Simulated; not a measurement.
## KMgH3 doped with Ca (135 atoms): a reference run and its variants

The cell holds 135 atoms: 27 K, 26 Mg, 81 H and 1 Ca. Cell: a = 12.075 Å, b = 12.075 Å, c = 12.075 Å, α = 90.0°, β = 90.0°, γ = 90.0°. It derives from KMgH3 (cubic perovskite-type), repeated 3×3×3. Cubic perovskite-type KMgH3 (cell 4.025, 4.025, 4.025, 90, 90, 90), 3 x 3 x 3 conventional cells, 1 Mg replaced by Ca at random; not relaxed, displaced by a Gaussian of 0.02 Å.

Geometry: as built.

Reference run: Kohn-Sham DFT, PBE, PAW (set soft_2), plane waves, cutoff 420 eV, Γ point, gaussian smearing of 0.05 eV.

```
r.m.s. force component                           : 0.1614 eV/Å
pressure                                         : 0.4758 GPa
gap (highest filled to lowest empty level) : 3.565 eV
SCF cycles                                       : 7
time                                             : 32 s on 4 threads of Arm Neoverse V2, shared host
```

Variants, in no order:
A. support functions medium, spacing 0.375 Å
B. support functions low
C. support functions medium, spacing 0.45 Å

Q: Order the variants from the smallest to the largest r.m.s. change of the forces.

B, A, C.

```tsv
variant	Δ force, r.m.s. (meV/Å)	share of r.m.s. force (%)
B. support functions low	0.277	0.171
A. support functions medium, spacing 0.375 Å	12.1	7.50
C. support functions medium, spacing 0.45 Å	233	144
```

[Logs are printed without paths, hosts, clocks, repeated set-up lines and the standing remarks that a program may print on its own settings, such as how far it seeks lower states.]

[Hosts, paths, dates, database ids (printed as entryN), source tags and the programs' standing remarks are cut or masked in the printed files.]
